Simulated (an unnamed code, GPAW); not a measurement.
# Cost against accuracy in the optics of SnS2 (model structure), part 2 of 2

Aim: to see which settings the spectrum of SnS2 (model structure) depends on, and what each costs. The cell was made here by substitution or stacking, whether or not such a phase is known. The cell is first relaxed with the unnamed code.

GPAW 26.7.0; DFT, revPBE, plane-wave PAW (GPAW data sets), scalar-relativistic, RPA, optical limit.

So far. Step 3 (Ground state): There is a gap, 1.43 eV on this mesh (points off the mesh can give less), so no carriers' term is needed. Step 6 (Fewer bands): The static polarisability goes from 2.03 to 2.00 Å.

## Step 7: Scissors of 1.5 eV

The gap is opened by hand; the transitions move up and the static response falls.

File df.py:

```python
from gpaw.response.df import DielectricFunction

df = DielectricFunction('full.gpw', frequencies={'type': 'nonlinear', 'domega0': 0.03, 'omega2': 8},
                        ecut=50,
                        eta=0.2,
                        nbands=55,
                        truncation='2D',
                        eshift=1.5,
                        txt='df.txt')
for direction in ['x']:
    df.get_polarizability(xc='RPA', direction=direction, filename=f'df_{direction}.csv')
```

On the command line:

```bash
$ OMP_NUM_THREADS=1 python df.py
```

Numbers of over 12 decimals in the logs are rounded to 6 here.

Output:

```text
Using integrator: PointIntegrator
NonLinearFrequencyDescriptor(from 0.000 to 41.107 eV, 439 points)
Nonperiodic BCs:  [False False  True]
Using integrator: PointIntegrator
NonLinearFrequencyDescriptor(from 0.000 to 41.107 eV, 439 points)
Nonperiodic BCs:  [False False  True]

Calculating chi0 body with:
    Ground state adapter containing:
    Number of spins: 1
    Number of kpoints: 324
    Number of irreducible kpoints: 100
    Number of completely occupied states: 13
    Number of partially occupied states: 13

    Linear response parametrization:
    q_c: [0.0, 0.0, 0.0]
[...]
Calculating chi0 optical extensions with:
    Ground state adapter containing:
    Number of spins: 1
    Number of kpoints: 324
    Number of irreducible kpoints: 100
    Number of completely occupied states: 13
    Number of partially occupied states: 13

    Linear response parametrization:
    Number of frequency points: 439
    Planewave cutoff: 50.0
    Number of bands: 55
    Number of planewaves: 201
    Broadening (eta): 0.2
Integrating chi0 head and wings.

Symmetries of q_c:
    Direct symmetries (Uq -> q): 4
    Indirect symmetries (TUq -> q): 4
In total 8 allowed symmetries.

100 groups of equivalent kpoints. 69.135802% reduction.

Integral kind: spectral function wings
```

This step gave:

| Quantity | Value |
| --- | --- |
| static polarisability along x | 1.586 Å |
| strongest absorbance peak | 6.688 eV |
| peak absorbance | 11.80 % |

The absorbance of the free sheet has structure finer than the step of the table below, so its rows give means over 0.5 eV, whole bins alone (the curve runs from 0 to 17.2 eV). Peaks (eV: height): base run 4.20: 8.61, 5.17: 9.31, 8.09: 8.14; scissors of 1.5 eV 5.66: 11.4, 6.71: 11.8, 8.21: 9.65.

The runs together. Absorbance of the free sheet against photon energy; means over each step:

```
photon energy (eV)  base run (%)  scissors of 1.5 eV (%)
               0.5       0.00880                 0.00271
               1.0        0.0448                  0.0109
               1.5         0.247                  0.0273
               2.0         0.830                  0.0591
               2.5         0.706                   0.135
               3.0          1.07                   0.509
               3.5          2.51                    1.47
               4.0          7.41                    1.16
               4.5          6.76                    1.63
               5.0          8.84                    3.58
               5.5          8.79                    9.92
               6.0          6.92                    8.89
               6.5          7.16                    11.2
               7.0          7.45                    11.0
               7.5          7.59                    8.66
               8.0          7.91                    8.77
               8.5          7.59                    9.03
               9.0          6.81                    9.08
               9.5          6.76                    9.36
              10.0          5.64                    8.91
              10.5          5.04                    7.96
              11.0          5.68                    7.85
              11.5          5.88                    6.53
              12.0          5.43                    5.81
              12.5          4.35                    6.50
              13.0          3.60                    6.72
              13.5          3.12                    6.18
              14.0          2.81                    4.97
              14.5          2.64                    4.09
              15.0          2.88                    3.54
              15.5          3.26                    3.18
              16.0          2.91                    2.97
              16.5          2.85                    3.23
```

The static polarisability goes from 2.03 to 1.59 Å and the strongest peak goes from 5.20 to 6.69 eV.

## Step 8: Broadening, 0.02 eV

The broadening is typed; it stands in for lifetimes and for the finite mesh, and it sets peak heights.

df.py: that of step 7 with these lines changed.

```diff
@@ -4,6 +4,5 @@
                         ecut=50,
-                        eta=0.2,
+                        eta=0.02,
                         nbands=55,
                         truncation='2D',
-                        eshift=1.5,
                         txt='df.txt')
```

On the command line:

```bash
$ OMP_NUM_THREADS=1 python df.py
```

Output:

```text
Using integrator: PointIntegrator
NonLinearFrequencyDescriptor(from 0.000 to 41.107 eV, 439 points)
Nonperiodic BCs:  [False False  True]
Using integrator: PointIntegrator
NonLinearFrequencyDescriptor(from 0.000 to 41.107 eV, 439 points)
Nonperiodic BCs:  [False False  True]

Calculating chi0 body with:
    Ground state adapter containing:
    Number of spins: 1
    Number of kpoints: 324
    Number of irreducible kpoints: 100
    Number of completely occupied states: 13
    Number of partially occupied states: 13

    Linear response parametrization:
    q_c: [0.0, 0.0, 0.0]
[...]
Calculating chi0 optical extensions with:
    Ground state adapter containing:
    Number of spins: 1
    Number of kpoints: 324
    Number of irreducible kpoints: 100
    Number of completely occupied states: 13
    Number of partially occupied states: 13

    Linear response parametrization:
    Number of frequency points: 439
    Planewave cutoff: 50.0
    Number of bands: 55
    Number of planewaves: 201
    Broadening (eta): 0.02
Integrating chi0 head and wings.

Symmetries of q_c:
    Direct symmetries (Uq -> q): 4
    Indirect symmetries (TUq -> q): 4
In total 8 allowed symmetries.

100 groups of equivalent kpoints. 69.135802% reduction.

Integral kind: spectral function wings
```

This step gave:

| Item | Value |
| --- | --- |
| static polarisability along x | 2.030 Å |

The sum runs over mesh points 0.09 Å⁻¹ apart with no interpolation, so peaks are partly noise of the mesh and static values carry its error.

The absorbance of the free sheet has structure finer than the step of the table below, so its rows give means over 0.5 eV, whole bins alone (the curve runs from 0 to 17.2 eV). Peaks (eV: height): base run 4.20: 8.61, 5.17: 9.31, 8.09: 8.14; broadening, 0.02 eV 4.02: 14.1, 4.24: 18.8, 4.79: 12.6, 4.93: 13.2, 5.17: 12.7, 5.71: 12.5, 8.03: 10.1.

The runs together. Table of absorbance of the free sheet by photon energy; means over each step:

```
photon energy (eV)  base run (%)  broadening, 0.02 eV (%)
               0.5       0.00880                   8.9e-4
               1.0        0.0448                  0.00467
               1.5         0.247                    0.121
               2.0         0.830                     1.17
               2.5         0.706                    0.392
               3.0          1.07                    0.738
               3.5          2.51                     1.28
               4.0          7.41                     10.0
               4.5          6.76                     4.99
               5.0          8.84                     10.8
               5.5          8.79                     9.49
               6.0          6.92                     6.02
               6.5          7.16                     7.58
               7.0          7.45                     7.37
               7.5          7.59                     7.80
               8.0          7.91                     8.12
               8.5          7.59                     8.04
               9.0          6.81                     6.44
               9.5          6.76                     7.08
              10.0          5.64                     5.52
              10.5          5.04                     4.45
              11.0          5.68                     5.86
              11.5          5.88                     6.27
              12.0          5.43                     5.69
              12.5          4.35                     4.12
              13.0          3.60                     3.43
              13.5          3.12                     2.87
              14.0          2.81                     2.64
              14.5          2.64                     2.37
              15.0          2.88                     2.66
              15.5          3.26                     3.53
              16.0          2.91                     2.78
              16.5          2.85                     2.85
```

The static polarisability stays at 2.03 Å.

## Step 9: Coarser mesh, 12×12×1

A change of the response mesh tests the sum over the zone.

This step: DFT, revPBE, plane-wave PAW (GPAW data sets), scalar-relativistic, bands at fixed density (GPAW 26.7.0).

File nscf.py:

```python
from ase.dft.bandgap import bandgap
from gpaw import GPAW, FermiDirac

calc = GPAW('gs.gpw').fixed_density(kpts={'size': (12, 12, 1), 'gamma': True}, nbands=61, convergence={'bands': 55},
                                    occupations=FermiDirac(0.001), txt='nscf.txt')
print('gap (eV)', bandgap(calc, output=None)[0])
print('direct gap (eV)', bandgap(calc, direct=True, output=None)[0])
print('top band over the Fermi level (eV)', min(calc.get_eigenvalues(kpt=k)[54] for k in range(len(calc.get_ibz_k_points()))) - calc.get_fermi_level())
calc.write('full.gpw', mode='all')
```

On the command line:

```bash
$ OMP_NUM_THREADS=1 python nscf.py
```

Output:

```text
Diagonalizing LCAO Hamiltonian
Converting LCAO to pw mode
convergence criteria:
- Maximum integral of absolute [eigenst]ate change: 4e-08 eV^2 / valence electron
maximum number of iterations: 150

SCF iterations
|iter     |      energy | eigst |  dens |
|iter:   1||             | +3.63 |       |
|iter:   2||             | +2.21 |       |
|iter:   3||             | +1.27 |       |
[...]
|iter:  13||             | -6.63 |       |
|iter:  14||             | -7.07 |       |
|iter:  15||             | -7.48c|       |
SCF steps: 15
  __  _  _
 | _ |_)|_||  |
 |__||  | ||/\| - 26.7.0

Versions:
  Python: 3.12.14
  ASE:    3.29.0
  Numpy:  2.5.5
  Scipy:  1.18.1
  Libxc:  7.0.0

Input parameters:
  mode=PW(ecut=500.0),
  convergence={'bands': 55},
  gpts=array([20, 20, 98]),
  kpts=MonkhorstPack(size=(12, 12, 1), gamma=True),
  maxiter=150,
  nbands=61,
  occupations=Occupations(name='fermi-dirac', width=0.001, fixmagmom=False),
  parallel={},
  xc=XC(name='revPBE')

--- standard output ---
gap (eV) 1.433553
direct gap (eV) 1.688430
top band over the Fermi level (eV) 17.237032174259
```

## Step 10: Dielectric function on the coarser mesh, 12×12×1

This step: DFT, revPBE, plane-wave PAW (GPAW data sets), scalar-relativistic, RPA, optical limit (GPAW 26.7.0).

df.py: that of step 8 with these lines changed.

```diff
@@ -4,3 +4,3 @@
                         ecut=50,
-                        eta=0.02,
+                        eta=0.2,
                         nbands=55,
```

On the command line:

```bash
$ OMP_NUM_THREADS=1 python df.py
```

Output:

```text
Using integrator: PointIntegrator
NonLinearFrequencyDescriptor(from 0.000 to 41.107 eV, 439 points)
Nonperiodic BCs:  [False False  True]
Using integrator: PointIntegrator
NonLinearFrequencyDescriptor(from 0.000 to 41.107 eV, 439 points)
Nonperiodic BCs:  [False False  True]

Calculating chi0 body with:
    Ground state adapter containing:
    Number of spins: 1
    Number of kpoints: 144
    Number of irreducible kpoints: 49
    Number of completely occupied states: 13
    Number of partially occupied states: 13

    Linear response parametrization:
    q_c: [0.0, 0.0, 0.0]
[...]
Calculating chi0 optical extensions with:
    Ground state adapter containing:
    Number of spins: 1
    Number of kpoints: 144
    Number of irreducible kpoints: 49
    Number of completely occupied states: 13
    Number of partially occupied states: 13

    Linear response parametrization:
    Number of frequency points: 439
    Planewave cutoff: 50.0
    Number of bands: 55
    Number of planewaves: 201
    Broadening (eta): 0.2
Integrating chi0 head and wings.

Symmetries of q_c:
    Direct symmetries (Uq -> q): 4
    Indirect symmetries (TUq -> q): 4
In total 8 allowed symmetries.

49 groups of equivalent kpoints. 65.972222% reduction.

Integral kind: spectral function wings
```

Read-outs, printed or worked out from the files:

| Item | Value |
| --- | --- |
| static polarisability along x | 2.029 Å |

The sum runs over mesh points 0.14 Å⁻¹ apart with no interpolation, so peaks are partly noise of the mesh and static values carry its error.

The absorbance of the free sheet has structure finer than the step of the table below, so its rows give means over 0.5 eV, whole bins alone (the curve runs from 0 to 17.2 eV). Peaks (eV: height): base run 4.20: 8.61, 5.17: 9.31, 8.09: 8.14; dielectric function on the coarser mesh, 12×12×1 4.52: 8.33, 5.61: 9.19, 6.71: 8.27, 11.40: 6.21.

The runs together. Table of absorbance of the free sheet by photon energy; means over each step:

```
photon energy (eV)  base run (%)  dielectric function on the coarser mesh, 12×12×1 (%)
               0.5       0.00880                                               0.00892
               1.0        0.0448                                                0.0459
               1.5         0.247                                                 0.261
               2.0         0.830                                                 0.801
               2.5         0.706                                                 0.725
               3.0          1.07                                                  1.09
               3.5          2.51                                                  2.63
               4.0          7.41                                                  6.91
               4.5          6.76                                                  7.57
               5.0          8.84                                                  8.27
               5.5          8.79                                                  9.09
               6.0          6.92                                                  6.77
               6.5          7.16                                                  7.19
               7.0          7.45                                                  7.47
               7.5          7.59                                                  7.61
               8.0          7.91                                                  7.81
               8.5          7.59                                                  7.65
               9.0          6.81                                                  6.87
               9.5          6.76                                                  6.69
              10.0          5.64                                                  5.65
              10.5          5.04                                                  5.10
              11.0          5.68                                                  5.55
              11.5          5.88                                                  5.98
              12.0          5.43                                                  5.39
              12.5          4.35                                                  4.37
              13.0          3.60                                                  3.58
              13.5          3.12                                                  3.16
              14.0          2.81                                                  2.78
              14.5          2.64                                                  2.64
              15.0          2.88                                                  2.87
              15.5          3.26                                                  3.26
              16.0          2.91                                                  2.97
              16.5          2.85                                                  2.78
```

The static polarisability stays at 2.03 Å.

## Step 11: The ladder

The runs compared:

```
no.                                                                 run  static polarisability along x (Å)
  1                                            dielectric function, RPA                              2.026
  2                                                         fewer bands                              1.996
  3                                                  scissors of 1.5 eV                              1.586
  4                               broadening, 0.02 eV (k not converged)                              2.030
  5  dielectric function on the coarser mesh, 12×12×1 (k not converged)                              2.029
```

## Step 12: Outcome

```yaml
static_polarisability_along_x: 2.03 Å
strongest_absorbance_peak: 5.20 eV
peak_absorbance: 9.32 %
```

What this shows: The static polarisability moves most in “scissors of 1.5 eV” (-22 %) and “fewer bands” (-1 %). It changes by under 1 % in “broadening, 0.02 eV” and “dielectric function on the coarser mesh, 12×12×1”. In the base run the highest peak of the absorbance is 9.3 % of normally incident light, at 5.20 eV (E ∥ x, up to 17 eV). Across the runs of step 11 the static polarisability along x runs from 1.59 Å (scissors of 1.5 eV) to 2.03 Å (broadening, 0.02 eV (k not converged)). Excitons and phonon-assisted transitions are missing; revPBE gaps are as a rule too small, which pulls the onset down and the polarisability up. Spin-orbit coupling is left out although heavy atoms are present. The sum runs over mesh points, so small or evenly spaced maxima can still be ripples of the mesh. The curves end at 17 eV, about where the summed bands run out. GPAW gives the polarisability directly, with the Coulomb interaction cut off across the sheet.

[Machine, clock and banner lines and Python warnings are left out of the logs.]

[Logs are printed without paths, hosts, clocks, repeated set-up lines and the standing remarks that a program may print on its own settings, such as how far it seeks lower states.]

[Hosts, paths, dates, database ids (printed as entryN), source tags and the programs' standing remarks are cut or masked in the printed files.]
